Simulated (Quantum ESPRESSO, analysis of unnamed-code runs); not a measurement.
# Plane-wave cutoff error of the highest local mode of Be⁻ on an Al site in AlN

Vibrational modes help to identify a dopant such as beryllium in wurtzite AlN, but computing them requires many force calculations. A cheap total energy at a low cutoff would be a useful guide if its error also fixed the error of the frequency. We derive that rule and test it at 422 eV on the highest local mode, of nitrogen character, of Be on an Al site in charge state −1.

## The energy left beyond the cutoff

In atomic units, let ψ be a normalized state with energy ε, solved with the plane waves |G| < G_c. Now add the outer waves:

ψ′ = ψ + Σ c_G |G⟩, |G| > G_c

Projecting Hψ′ = ε′ψ′ on an outer wave gives

⟨G|H|ψ⟩ + Σ_G′ ⟨G|H|G′⟩ c_G′ = ε′c_G

Among the outer waves we keep only the kinetic energy G²/2, and we replace ε′ by ε. Then

c_G = −⟨G|H|ψ⟩/(G²/2 − ε)

Projection on ψ gives the lowering of the energy:

ε′ − ε = −Σ |⟨G|H|ψ⟩|²/(G²/2 − ε)

With the self-consistent potential held fixed, the missing total energy T is the sum of these terms over the states i, with occupations f_i.

The kinetic energy does not couple ψ to the outer waves, so ⟨G|H|ψ⟩ = ⟨G|V|ψ⟩. We divide Vψ into pieces around the atoms a, with Fourier integrals w_ai(G). The cross terms between atoms oscillate with G and are dropped. In a cell of volume V_c, each squared piece carries a factor 1/V_c, while the sum over G becomes V_c/(2π)³ times an integral. The volume cancels. For G²/2 much larger than ε,

T = Σ_a (1/(2π)³) ∫ 4πG² W_a(G)/(G²/2) dG = (1/π²) Σ_a ∫ W_a(G) dG

where the integrals run from G_c to infinity and W_a is the directional average of Σ_i f_i|w_ai|². For a model tail W_a = A_a exp(−λG),

T = (1/π²λ) exp(−λG_c) Σ_a A_a

The error is a sum over atoms and falls quickly with the cutoff.

## From the energy to the frequency

Let q be the mass-weighted coordinate of the mode. The truncated energy is E = E∞ + T, so

ω² = ω∞² + d²T/dq²

For a small relative shift,

ω ≈ ω∞ + (d²T/dq²)/(2ω∞)

If the second derivative is a fixed share of T, the frequency y is linear in the tail per atom, t. We measure the energy error x from the run at 789 eV, which only shifts the intercept:

y = a + bx

The intercept therefore refers to 789 eV, not to a complete basis.

## A second route, through the cell

The host cell was relaxed at each cutoff. In a relaxation with a fixed set of plane waves, G scales as Ω^(−1/3), where Ω is the volume per atom, and the effective cutoff energy E_c scales as Ω^(−2/3). Compression thus lowers the tail. Minimizing e∞(Ω) + t, with de∞/dΩ ≈ B(Ω − Ω∞)/Ω∞ and bulk modulus B, gives

Ω − Ω∞ ≈ (2E_c/3B) dt/dE_c

For the exponential tail, with E_c = G_c²/2, this becomes

Ω − Ω∞ ≈ −(λG_c/3B) t

The cell comes out too small, and the shrinkage per unit of tail is not constant: it grows with G_c.

## The worked example

The starting structure of AlN came from the Materials Project. The modes are those of the atoms near the defect, with the others held. "Local" is meant in this sense, since the polar optical branches of AlN itself reach higher frequencies.

| quantity | symbol | value | unit | origin |
| --- | --- | --- | --- | --- |
| x at 422 eV (volume per atom 10.490 Å³) | x_w | 37.49 | meV/atom | computed [1] |
| lowest cutoff | E_1 | 340 | eV | from the table |
| next cutoff among the rows | E_2 | 517 | eV | from the table |
| withheld cutoff | E_w | 422 | eV | setting of the withheld run |
| y at the lowest cutoff | y_1 | 752.10 | cm⁻¹ | computed [2] |
| y at the next one | y_2 | 696.00 | cm⁻¹ | computed [2] |

[1] Computed: Quantum ESPRESSO 7.5, plane-wave DFT, PBE, GBRV 1.5 PBE potentials; relaxation of all atoms of a defect supercell at fixed charge in a uniform background.

[2] Computed: Quantum ESPRESSO 7.5, plane-wave DFT, PBE, GBRV 1.5 PBE potentials; harmonic modes of the atoms near the defect from central differences of forces, the other atoms held.

The line is fitted to four cutoffs, with the run at 422 eV withheld.

Rows of the fit: cutoff, volume per atom of the relaxed host, ground-state energy per atom x over that at 789 eV, and y = highest local mode (N) (computed: Quantum ESPRESSO 7.5, plane-wave DFT, PBE, GBRV 1.5 PBE potentials; harmonic modes of the atoms near the defect from central differences of forces, the other atoms held):

| cutoff (eV) | Ω (Å³) | x (meV/atom) | y (cm⁻¹) |
| --- | --- | --- | --- |
| 340 | 10.001 | 272.67 | 752.1 |
| 517 | 10.661 | 3.54 | 696.0 |
| 612 | 10.672 | 2.56 | 695.1 |
| 789 | 10.668 | 0 | 695.2 |

The means are the sums of the printed values divided by four:

x̄ = 69.693 meV/atom

ȳ = 709.60 cm⁻¹

The sums of squared deviations and of products of deviations over the rows are

S_xx = Σ(x − x̄)² = 54940 (meV/atom)²

S_xy = Σ(x − x̄)(y − ȳ) = 11500 (meV/atom) cm⁻¹

The slope and intercept follow:

b = S_xy/S_xx = 11500/54940 = 0.2093 cm⁻¹ per meV/atom

a = ȳ − bx̄ = 709.60 − 0.2093 × 69.693 = 695.01 cm⁻¹

At 422 eV, only the energy error x_w enters:

y_w = a + bx_w = 695.01 + 0.2093 × 37.49 = 702.86 cm⁻¹

A straight line in the cutoff between the two lowest rows gives instead

y_w(lin) = 752.10 − 56.10 × 82/177 = 726.11 cm⁻¹

The fitted slope also turns a tolerance of 2 cm⁻¹ into an energy tolerance:

x_tol = 2/0.2093 = 9.6 meV/atom

| quantity | model | reference value | unit | model less reference |
| --- | --- | --- | --- | --- |
| y at the withheld cutoff: line in the energy error against its own runs | 702.86 | 706.70 (a) | cm⁻¹ | −3.8 |
| the same, linear in the cutoff | 726.11 | 706.70 (a) | cm⁻¹ | +19 |

(a) Full calculation, as in [2].

## What the miss says about AlN

The reference is the full calculation at 422 eV with the same functional and potentials, so the comparison tests the cutoff rule alone. The rule is 3.8 cm⁻¹ low, more than the spread of about 1 cm⁻¹ among the three upper rows. Interpolation in the cutoff is 19 cm⁻¹ high because it ignores how fast the tail falls.

The error is therefore not strictly proportional to that of the energy. Relative to 789 eV, the frequency is about 57 cm⁻¹ too high at 340 eV and about 12 cm⁻¹ too high at 422 eV, or roughly 0.2 and 0.3 cm⁻¹ per meV/atom. The fit could not reveal this change: three of its rows lie within 4 meV/atom of zero, so the row at 340 eV sets the slope. The energy tolerance is correspondingly optimistic; the ratio at 422 eV suggests 6 to 7 meV/atom.

The volumes point to the cell as the main cause. At 340 eV the volume is about 6% too small and the frequency 8% too high; at 422 eV both errors are about 1.7%. A relative frequency rise of 1 to 1.5 times the relative compression is ordinary for optical modes of tetrahedral semiconductors. Compression of the stiff Al–N bonds can thus account for most of the drift, though this is argued from sizes, not shown by runs in a fixed cell.

It would also explain the sign of the miss. From 340 to 422 eV, the energy error falls by a factor of about 7, but the volume error only by about 4 and the frequency error by about 5. The growth of G_c accounts for only about a tenth of extra shrinkage per unit of tail. Stiffening of the crystal under compression acts in the same direction. So does the fixed set of plane waves, whose effective cutoff rises as the cell shrinks, so that the relaxation stops early. With the waves chosen anew for the final cell, the runs show a stress of nearly 4 GPa still favouring contraction at 340 eV, but only about 0.3 GPa at 422 eV. Force constants computed in one fixed cell at every cutoff would separate the direct basis error from the effect of volume.

For this defect, the energy rule is good to a few cm⁻¹ at 422 eV, but it misses about a third of the shift it is meant to predict.

Measured cost of this study's runs, whether or not they are used above (Quantum ESPRESSO's pw.x, PBE), on shared hosts:

| run | formula | atoms | charge | k-mesh | cutoff | hardware | runs | wall time |
| --- | --- | --- | --- | --- | --- | --- | --- | --- |
| cell relaxation | AlN | 4 | 0 | 8×8×4 | 340.1 eV to 517 eV | 4 MPI ranks of Arm Neoverse V1 | 3 | 7 to 9.5 s each |
| relaxation of atoms | BeAl35N36 | 72 | -1 | – | 340.1 eV to 517 eV | 4 MPI ranks of Arm Neoverse V1 | 3 | 95 s to 3.3 min each |
| SCF | BeAl35N36 | 72 | -1 | – | 340.1 eV to 517 eV | 4 MPI ranks of Arm Neoverse V1 | 90 | 9.3 to 25 s each |
| cell relaxation | AlN | 4 | 0 | 8×8×4 | 612.3 eV | 4 MPI ranks of Arm Neoverse N1 | 1 | 17 s |
| relaxation of atoms | BeAl35N36 | 72 | -1 | – | 612.3 eV | 4 MPI ranks of Arm Neoverse N1 | 1 | 6.8 min |
| SCF | BeAl35N36 | 72 | -1 | – | 612.3 eV | 4 MPI ranks of Arm Neoverse N1 | 30 | 38 to 45 s each |
| cell relaxation | AlN | 4 | 0 | 8×8×4 | 789.1 eV | 4 MPI ranks of Arm Neoverse V2 | 1 | 14 s |
| relaxation of atoms | BeAl35N36 | 72 | -1 | – | 789.1 eV | 4 MPI ranks of Arm Neoverse V2 | 1 | 6 min |
| SCF | BeAl35N36 | 72 | -1 | – | 789.1 eV | 4 MPI ranks of Arm Neoverse V2 | 30 | 32 to 40 s each |
